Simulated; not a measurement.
# LiO2 (Fm-3m): thermal expansion from first principles

Aim: the lattice, expansion, heat capacity and bulk modulus of LiO2 as it warms.

Calculated with an electronic-structure code; DFT PBE, scalar-relativistic, plane waves, PAW.

### 1. The structure

The structure is cubic, space group Fm-3m (No. 225). Conventional cell: a = 4.689 Å, b = 4.689 Å, c = 4.689 Å, α = 90.00°, β = 90.00°, γ = 90.00°. Nearest to Li lie 8 O at 2.03 Å. O has 4 Li at 2.03 Å nearest. Farther neighbours and most contacts between anions are not listed.

### 2. A first coarse run

Before spending time, one coarse run tells the gap and the pressure of the starting cell.

The input, input.yaml:

```yaml
crystal:
  lattice:
    - [0.0, 2.3445, 2.3445]
    - [2.3445, 0.0, 2.3445]
    - [2.3445, 2.3445, 0.0]
  atoms:
    - { symbol: Li, position: [0.0, 0.0, 0.0] }
    - { symbol: O, position: [0.25, 0.25, 0.25] }
    - { symbol: O, position: [0.75, 0.75, 0.75] }
kpoints:
  mp_grid: { grid: [6, 6, 6] }
hamiltonian:
  xc: pbe
scf:
  occupations: { method: gaussian, width: 0.1 }
output:
  forces: true
  stress: true
  eigenvalues: true
```

On the command line:

```console
$ dft run input.yaml --threads 4 --pin off --max-ram 8192MiB --backend cpu --events-out ev --progress --plain --runs-dir out
```

Numbers of over 12 decimals in the logs are rounded to 6 here.

Log:

```text
Engine: dft, aarch64-unknown-linux-gnu
Pseudopotentials: kind: paw
Pseudopotential: Li, paw, valence charge 3, recommended cutoff 420 eV (normal), Li.paw
Pseudopotential: O, paw, valence charge 6, recommended cutoff 420 eV (normal), O.paw
Functional definition: PBE
  parameter kappa = 0.804
  parameter beta = 0.066725
  exchange = pbe_x(kappa = kappa, mu = beta*pi^2/3)
  correlation = pbe_c(beta = beta)
Crystal: 3 atoms, lattice volume = 25.774 Å³
Basis set: ecut = 420 eV, 531 PW (Γ), exchange–correlation on 48×48×48 points (8 copies of the dense FFT grid, shifted against one another)
Bands: 12, of which v1, the nominal top of the filled ones, is band 8 counted from 1 (7 counted from 0)
Symmetry: 48 space group operations
Space group: Fm-3m (ITA 225), of the structure as read, at distance tolerance 3.0e-5 Å
k-points: 16 of 216
Non-local potential: Li, projectors of the file, l = 0: 3, l = 1: 2, l = 2: 1
Non-local potential: O, projectors of the file, l = 0: 2, l = 1: 2, l = 2: 1
PAW form: soft (Blöchl's): semilocal exchange-correlation on the pseudo side does not see the compensation charge
PAW one-centre angular grid: Li, 110 points (default); XC on 64 Gauss nodes
PAW one-centre angular grid: O, 110 points (default); XC on 64 Gauss nodes
Initial density: superposition of atomic densities (neutral atoms: chi_scale 0, normalization atom), corrected by the library's trained network
Initial wavefunctions: pseudopotential atomic-orbital guess
Functional: x = pbe(κ = 0.804, μ = 0.219515), c = pbe(β = 0.066725)
SCF iter   1: F=—  HF=-1334.478429 eV  |F-HF|=—  |Δ(HF+E_count)|=         —  Δρ=1.14e-3  dr2=9.62e-5  ethr=1.77e-3  ⟨swp⟩=4.9  Hψ=958  notcnv=0
preconditioner: auto → LDOS  [insulator: Δε(μ)=0.192 eV  Ē_g=17.028 eV  σ=0.100 eV  W_gap=0.78  n_scr=8 (ndim 8)  ℏωp=26.4 eV  f_vac=0.015  D(μ)=1.98/eV (n_scr^D=14)  ε∞_Penn≈3.4  β→1.0]
SCF iter   2: F=—  HF=-1334.478507 eV  |F-HF|=—  |Δ(HF+E_count)|=   7.81e-5  Δρ=6.74e-4  dr2=7.75e-5  ethr=6.41e-7  ⟨swp⟩=2.0  Hψ=443  notcnv=0
SCF iter   3: F=—  HF=-1334.478487 eV  |F-HF|=—  |Δ(HF+E_count)|=   2.08e-5  Δρ=2.58e-4  dr2=1.37e-5  ethr=5.17e-7  ⟨swp⟩=2.4  Hψ=283  notcnv=0
iter 4 did not close the SCF: its close was put off for the readings that it lacked (scf_convergence_deferred on its scf_iter line)
SCF iter   4: F=-1334.478484 eV  HF=-1334.478484 eV  |F-HF|=1.32e-7  |Δ(HF+E_count)|=   2.32e-6  Δρ=2.80e-5  dr2=5.43e-8  ethr=9.15e-8  ⟨swp⟩=2.2  Hψ=276  notcnv=0
iter 5 did not close the SCF: its close was put off for the readings that it lacked (scf_convergence_deferred on its scf_iter line)
SCF iter   5: F=-1334.478484 eV  HF=-1334.478484 eV  |F-HF|=1.48e-9  |Δ(HF+E_count)|=   1.55e-7  Δρ=2.54e-6  dr2=4.73e-10  ethr=3.62e-10  ⟨swp⟩=2.0  Hψ=307  notcnv=0
SCF iter   6: F=-1334.478484 eV  HF=-1334.478484 eV  |F-HF|=6.43e-11  |Δ(HF+E_count)|=   1.71e-9  Δρ=8.15e-7  dr2=1.28e-10  ethr=3.16e-12  ⟨swp⟩=1.6  Hψ=621  notcnv=0
SCF 1 converged in 6 iterations: F = -1334.478484 eV  dr2 = 1.28e-10
  greatest PAW one-centre occupation: 1.000 electrons in one spin orbital (limit 2), on the Li atom at site 0 (counted from 0), in its partial waves of l = 0
SCF converged after 6 iterations
Free energy (F): -1334.478484 eV
Harris-Foulkes:  -1334.478484 eV  (|F-HF|=6.43e-11)
Internal energy: -1334.468595 eV  (E = F + TS)
E sigma→0 (E₀):  -1334.473540 eV
Entropy (-TS):   -0.009890 eV (-3.297 meV/atom)
Fermi energy:    2.865996 eV
--- Per-component energies (eV) ---
  E_band       = -128.632323
  E_kinetic    = 360.290677
  E_local      = -706.433384  (includes V_loc(G=0)·N_el)
  E_nonlocal   = 64.343656
  E_hartree    = 215.293155
  E_xc         = -154.924684
  E_vxc        = -197.515676  (∫ρ·V_xc dr)
  E_paw        = -333.677542  (= ΣΔE_a)
  E_vpaw       = -79.908687  (= ΣTr[D̂ρ^β])
  E_aug_tail   = 0.004578  (compensation charges beyond the density's cutoff)
  E_ewald      = -779.365051
  E_smearing   = -0.009890  (= −TS)
  E_closure    = -0.000000  (closes the sum)
  Σ components = -1334.478484   (vs F -1334.478484, Δ=0.00e0)
--- Forces (eV/Å), atoms counted from 1 ---
  atom   1  Li    -0.00000000    -0.00000000    -0.00000000
  atom   2  O     -0.00000000    -0.00000000    -0.00000000
  atom   3  O     -0.00000000     0.00000000     0.00000000
  max |Σ_I F_I| component: 2.89e-18 eV/Å
--- Stress (GPa, compression-positive) ---
       -2.959708       0.000000       0.000000
       -0.000000      -2.959708      -0.000000
       -0.000000       0.000000      -2.959708
  P = ⅓ Tr σ = -2.9597 GPa (-29.597 kbar)
--- Band table (eV; the first three rows and the last of 16) ---
  k-point 0: bands = [... 4 lower, 0.3720, 0.3720, 3.0208, 3.0208, 3.0208, 14.0470, 16.8015, 16.8015]
  k-point 1: bands = [... 4 lower, 0.4539, 0.4539, 2.6669, 2.7275, 2.7275, 14.3781, 17.4165, 17.4165]
  k-point 2: bands = [... 4 lower, 0.7367, 0.7367, 1.8377, 2.0378, 2.0378, 15.4898, 18.9322, 18.9322]
  k-point 15: bands = [... 4 lower, -1.1505, 0.0866, 2.3670, 3.7655, 4.0029, 16.5399, 18.3402, 20.3194]
```

Wall time 0.81 s (4 threads of Arm Neoverse V1, shared host); peak memory 0.25 GiB; 1.2 s of CPU time.

Reading the cycles: dr2 is the Hartree energy of the density residual (eV), the measure of convergence; HF is the Harris–Foulkes estimate of the energy, which meets the free energy F at convergence.

This run has no spin polarisation although its electron count is odd.

Numbers from this step:

```yaml
pressure: -2.960 GPa
volume_per_atom: 8.591 Å³
gap_on_the_k_mesh: 0 eV
```

The start is under -3.0 GPa at this level and looks like a metal on this mesh.

### 3. Relaxation

The vibrations must be taken about the equilibrium of this functional, not about the starting cell, so the structure is relaxed.

Edit input.yaml of step 2 so:

```diff
@@ -10,3 +10,3 @@
 kpoints:
-  mp_grid: { grid: [6, 6, 6] }
+  mp_grid: { grid: [16, 16, 16] }
 hamiltonian:
@@ -19 +19,6 @@
   eigenvalues: true
+relax:
+  adjacent_minimum: "off"
+  f_tol: 0.005
+  max_steps: 80
+  cell: { stress_tol: 0.05 }
```

Log:

```text
[...]
Crystal: 3 atoms, lattice volume = 25.774 Å³
Basis set: ecut = 420 eV, 531 PW (Γ), exchange–correlation on 48×48×48 points (8 copies of the dense FFT grid, shifted against one another)
Bands: 12, of which v1, the nominal top of the filled ones, is band 8 counted from 1 (7 counted from 0)
Symmetry: 48 space group operations
[...]
k-points: 145 of 4096
[...]
SCF iter   1: F=—  HF=-1334.477354 eV  |F-HF|=—  |Δ(HF+E_count)|=         —  Δρ=1.11e-3  dr2=8.34e-5  ethr=1.77e-3  ⟨swp⟩=4.9  Hψ=8600  notcnv=0
[...]
SCF iter   6: F=-1334.477463 eV  HF=-1334.477463 eV  |F-HF|=7.59e-11  |Δ(HF+E_count)|=   1.00e-9  Δρ=9.58e-7  dr2=1.73e-10  ethr=8.87e-12  ⟨swp⟩=1.7  Hψ=5404  notcnv=0
SCF 1 converged in 6 iterations: F = -1334.477463 eV  dr2 = 1.73e-10
[...]
relax step   1: F+E_penalty+E_count = -1334.47746308 eV  Δ(F+E_penalty+E_count) = +0.000e0 eV  max|allowed force component| = 7.710e-19 eV/Å  Δτ_max = 0.0000 Å  P = -2.846 GPa  Ω = 25.774 Å³  (6 SCF iters, dr2 threshold 1.00e-7 eV, accepted)
Crystal: 3 atoms, lattice volume = 25.443 Å³
[...]
iter 1 solved again at ethr=7.72e-7 eV; its pass at ethr=3.10e-3 eV (dr2=1.16e-4 eV) is discarded
[...]
SCF iter   3: F=-1334.484086 eV  HF=-1334.484086 eV  |F-HF|=1.01e-7  |Δ(HF+E_count)|=   2.05e-6  Δρ=3.85e-5  dr2=2.63e-7  ethr=2.00e-9  ⟨swp⟩=5.7  Hψ=8087  notcnv=0
SCF 2 converged in 3 iterations: F = -1334.484086 eV  dr2 = 2.63e-7
relax step   2: F+E_penalty+E_count = -1334.48408634 eV  Δ(F+E_penalty+E_count) = -6.623e-3 eV  max|allowed force component| = 1.311e-17 eV/Å  Δτ_max = 0.0000 Å  P = -1.654 GPa  Ω = 25.443 Å³  energy of the carried Pulay correction = +1.968e-3 eV  (3 SCF iters, dr2 threshold 3.00e-7 eV, accepted)
Crystal: 3 atoms, lattice volume = 24.998 Å³
[...]
SCF iter   4: F=-1334.489001 eV  HF=-1334.489001 eV  |F-HF|=9.44e-9  |Δ(HF+E_count)|=   9.39e-9  Δρ=8.97e-6  dr2=9.12e-9  ethr=2.00e-9  ⟨swp⟩=5.0  Hψ=7595  notcnv=0
SCF 3 converged in 4 iterations: F = -1334.489001 eV  dr2 = 9.12e-9
relax step   3: F+E_penalty+E_count = -1334.48900142 eV  Δ(F+E_penalty+E_count) = -4.915e-3 eV  max|allowed force component| = 1.523e-17 eV/Å  Δτ_max = 0.0000 Å  P = +0.072 GPa  Ω = 24.998 Å³  energy of the carried Pulay correction = +4.656e-3 eV  (4 SCF iters, dr2 threshold 3.00e-7 eV, accepted)
[...]
relax step   4: F+E_penalty+E_count = -1334.48889479 eV  Δ(F+E_penalty+E_count) = +1.066e-4 eV  max|allowed force component| = 1.831e-17 eV/Å  Δτ_max = 0.0000 Å  P = -0.001 GPa  Ω = 25.016 Å³  energy of the carried Pulay correction = +4.545e-3 eV  (3 SCF iters, dr2 threshold 1.28e-8 eV, accepted)
[...]
relax step   5: F+E_penalty+E_count = -1334.48483962 eV  Δ(F+E_penalty+E_count) = +4.055e-3 eV  max|allowed force component| = 1.831e-17 eV/Å  Δτ_max = 0.0000 Å  P = -0.263 GPa  Ω = 25.016 Å³  stress off target by 2.63e-1 GPa  SCF on the basis re-selected at this cell (its energy is not comparable with the rows above)  (5 SCF iters)
[...]
relax step   6: F+E_penalty+E_count = -1334.48530924 eV  Δ(F+E_penalty+E_count) = -4.696e-4 eV  max|allowed force component| = 1.735e-17 eV/Å  Δτ_max = 0.0000 Å  P = -0.004 GPa  Ω = 24.950 Å³  energy of the carried Pulay correction = +4.149e-4 eV  (3 SCF iters, dr2 threshold 1.73e-7 eV, accepted)
[...]
SCF iter   1: F=—  HF=-1334.484774 eV  |F-HF|=—  |Δ(HF+E_count)|=         —  Δρ=2.47e-5  dr2=2.18e-8  ethr=3.50e-7  ⟨swp⟩=2.0  Hψ=12602  notcnv=0
eigensolver tolerance schedule: the retry pair's looser diagonalisation over-reported the residual by 2405.75 of it (diagonalisation noise at 0.37 of the residual, at the tolerance the schedule requests for it); recorded, not acted on — ethr = c·dr2/N_el stays at c = 1.0e-1
[...]
SCF iter   2: F=—  HF=-1334.484960 eV  |F-HF|=—  |Δ(HF+E_count)|=   1.86e-4  Δρ=1.00e-5  dr2=1.41e-8  ethr=1.45e-10  ⟨swp⟩=2.0  Hψ=2887  notcnv=0
[...]
SCF iter   4: F=-1334.484960 eV  HF=-1334.484960 eV  |F-HF|=1.28e-10  |Δ(HF+E_count)|=  2.21e-10  Δρ=6.50e-7  dr2=1.96e-11  ethr=1.00e-12  ⟨swp⟩=3.7  Hψ=7702  notcnv=0
SCF 7 converged in 4 iterations: F = -1334.484960 eV  dr2 = 1.96e-11
relax step   7: F+E_penalty+E_count = -1334.48496021 eV  Δ(F+E_penalty+E_count) = +3.490e-4 eV  max|allowed force component| = 1.677e-17 eV/Å  Δτ_max = 0.0000 Å  P = -0.017 GPa  Ω = 24.950 Å³  stress off target by 1.67e-2 GPa  SCF on the basis re-selected at this cell (its energy is not comparable with the rows above)  (4 SCF iters)
[...]
SCF converged after 4 iterations
Free energy (F): -1334.484960 eV
[...]
Internal energy: -1334.472797 eV  (E = F + TS)
E sigma→0 (E₀):  -1334.478878 eV
Entropy (-TS):   -0.012163 eV (-4.054 meV/atom)
Fermi energy:    3.222837 eV
[...]
--- Stress (GPa, compression-positive) ---
       -0.016744      -0.000000      -0.000000
       -0.000000      -0.016744       0.000000
       -0.000000       0.000000      -0.016744
  P = ⅓ Tr σ = -0.0167 GPa (-0.167 kbar)
--- Band table (eV; the first three rows and the last of 145) ---
  k-point 0: bands = [... 4 lower, 0.6300, 0.6300, 3.3918, 3.3918, 3.3918, 14.7166, 17.2501, 17.2501]
  k-point 1: bands = [... 4 lower, 0.6416, 0.6416, 3.3393, 3.3458, 3.3458, 14.7385, 17.3430, 17.3430]
  k-point 2: bands = [... 4 lower, 0.6766, 0.6766, 3.1855, 3.2131, 3.2131, 14.8462, 17.6158, 17.6158]
  k-point 144: bands = [... 4 lower, -1.0139, 1.4922, 1.4922, 4.2751, 4.3196, 17.2909, 20.0081, 20.0081]
--- Relaxed structure (5 steps of the walk, 5 accepted, 2 SCFs on fresh bases) ---
  F+E_penalty+E_count = -1334.48496021 eV   max|allowed force component| = 1.677e-17 eV/Å   (the final SCF, on the basis selected at the relaxed cell)
  cell:  # Å, volume = 24.9503 Å³
    - [0, 2.319254, 2.319254]
    - [2.319254, 0, 2.319254]
    - [2.319254, 2.319254, 0]
  atoms:
    - { symbol: Li, position: [0, 0, 0] }
    - { symbol: O, position: [0.25, 0.25, 0.25] }
    - { symbol: O, position: [0.75, 0.75, 0.75] }
```

Wall time 5.7 s (4 threads); peak memory 0.35 GiB; 20 s of CPU time.

The steps of the relaxation:

```csv
step,energy less that of the first step (eV),largest force component (eV/Å),pressure (GPa),volume (Å³)
1,0.0000,0.0000,-2.85,25.77
2,-0.0066,0.0000,-1.65,25.44
3,-0.0115,0.0000,0.07,25.00
4,-0.0114,0.0000,0.00,25.02
5*,-0.0074,0.0000,-0.26,25.02
6,-0.0078,0.0000,0.00,24.95
7*,-0.0075,0.0000,-0.02,24.95
```

Relaxation steps marked * repeat the geometry before them on a plane-wave basis chosen anew for their cell, so energy and pressure can jump there.

Forces are held to the 48 operations that the run works with; a distortion that breaks them can't arise in this run.

```csv
"conventional cell, symmetrised",before,after,change
a (Å),4.689,4.639,-1.1 %
b (Å),4.689,4.639,-1.1 %
c (Å),4.689,4.639,-1.1 %
volume (Å³/atom),8.59,8.32,-3.2 %
```

The relaxed structure:

```cif
data_structure
_symmetry_space_group_name_H-M 'P 1'
_symmetry_Int_Tables_number 1
_cell_length_a 3.2799
_cell_length_b 3.2799
_cell_length_c 3.2799
_cell_angle_alpha 60.000
_cell_angle_beta 60.000
_cell_angle_gamma 60.000
_cell_volume 24.95
loop_
_atom_site_label
_atom_site_type_symbol
_atom_site_fract_x
_atom_site_fract_y
_atom_site_fract_z
_atom_site_occupancy
Li1 Li 0.00000 0.00000 0.00000 1
O2 O 0.25000 0.25000 0.25000 1
O3 O 0.75000 0.75000 0.75000 1
```

This step gave:

| Quantity | Value |
| --- | --- |
| pressure | -0.01674 GPa |
| volume per atom | 8.317 Å³ |

The relaxation ends with a pressure of -0.02 GPa.

### 4. Relaxing to small residual forces and stress

The thresholds are tightened for a last relaxation ahead of the phonons, and where mesh or smearing change with them the cell follows.

input.yaml, the sections that differ from step 3:

```yaml
crystal:
  lattice:
    - [0.0, 2.3192542384, 2.3192542384]
    - [2.3192542384, 0.0, 2.3192542384]
    - [2.3192542384, 2.3192542384, 0.0]
  atoms:
    - { symbol: Li, position: [0.0, 0.0, 0.0] }
    - { symbol: O, position: [0.25, 0.25, 0.25] }
    - { symbol: O, position: [0.75, 0.75, 0.75] }
scf:
  occupations: { method: methfessel_paxton, width: 0.15 }
relax:
  adjacent_minimum: "off"
  f_tol: 0.001
  max_steps: 60
  cell: { stress_tol: 0.01 }
# kpoints, hamiltonian, output: as in step 3
```

Log:

```text
[...]
Crystal: 3 atoms, lattice volume = 24.950 Å³
Basis set: ecut = 420 eV, 531 PW (Γ), exchange–correlation on 48×48×48 points (8 copies of the dense FFT grid, shifted against one another)
Bands: 12, of which v1, the nominal top of the filled ones, is band 8 counted from 1 (7 counted from 0)
Symmetry: 48 space group operations
[...]
k-points: 145 of 4096
[...]
k-point 144: bands = [... 4 lower, -1.0106, 1.4971, 1.4971, 4.2821, 4.3266, 17.2995, 20.0208, 20.0208]
--- Relaxed structure (3 steps of the walk, 3 accepted, 1 SCFs on fresh bases) ---
[...]
cell:  # Å, volume = 24.9354 Å³
    - [0, 2.318794, 2.318794]
    - [2.318794, 0, 2.318794]
    - [2.318794, 2.318794, 0]
  atoms:
    - { symbol: Li, position: [0, 0, 0] }
    - { symbol: O, position: [0.25, 0.25, 0.25] }
    - { symbol: O, position: [0.75, 0.75, 0.75] }
[key lines of the parts left out:]
SCF converged after 6 iterations
Free energy (F): -1334.479208 eV
Fermi energy:    3.231195 eV
P = ⅓ Tr σ = -0.0050 GPa (-0.050 kbar)
```

It took 3.8 s on 4 threads; peak memory 0.35 GiB.

Little changed from the start: no atom moved by 0.005 Å and no cell edge by 0.1 %.

Numbers from this step:

| Quantity | Value |
| --- | --- |
| pressure | -0.004953 GPa |
| volume per atom | 8.312 Å³ |

The residual pressure is -0.0050 GPa, small enough for phonons.

[end of part 1 of 2]

[Logs are printed without paths, hosts, clocks, repeated set-up lines and the standing remarks that a program may print on its own settings, such as how far it seeks lower states.]

[Hosts, paths, dates, database ids (printed as entryN), source tags and the programs' standing remarks are cut or masked in the printed files.]

[A step with changed settings may run another functional than the one named; its input shows which.]
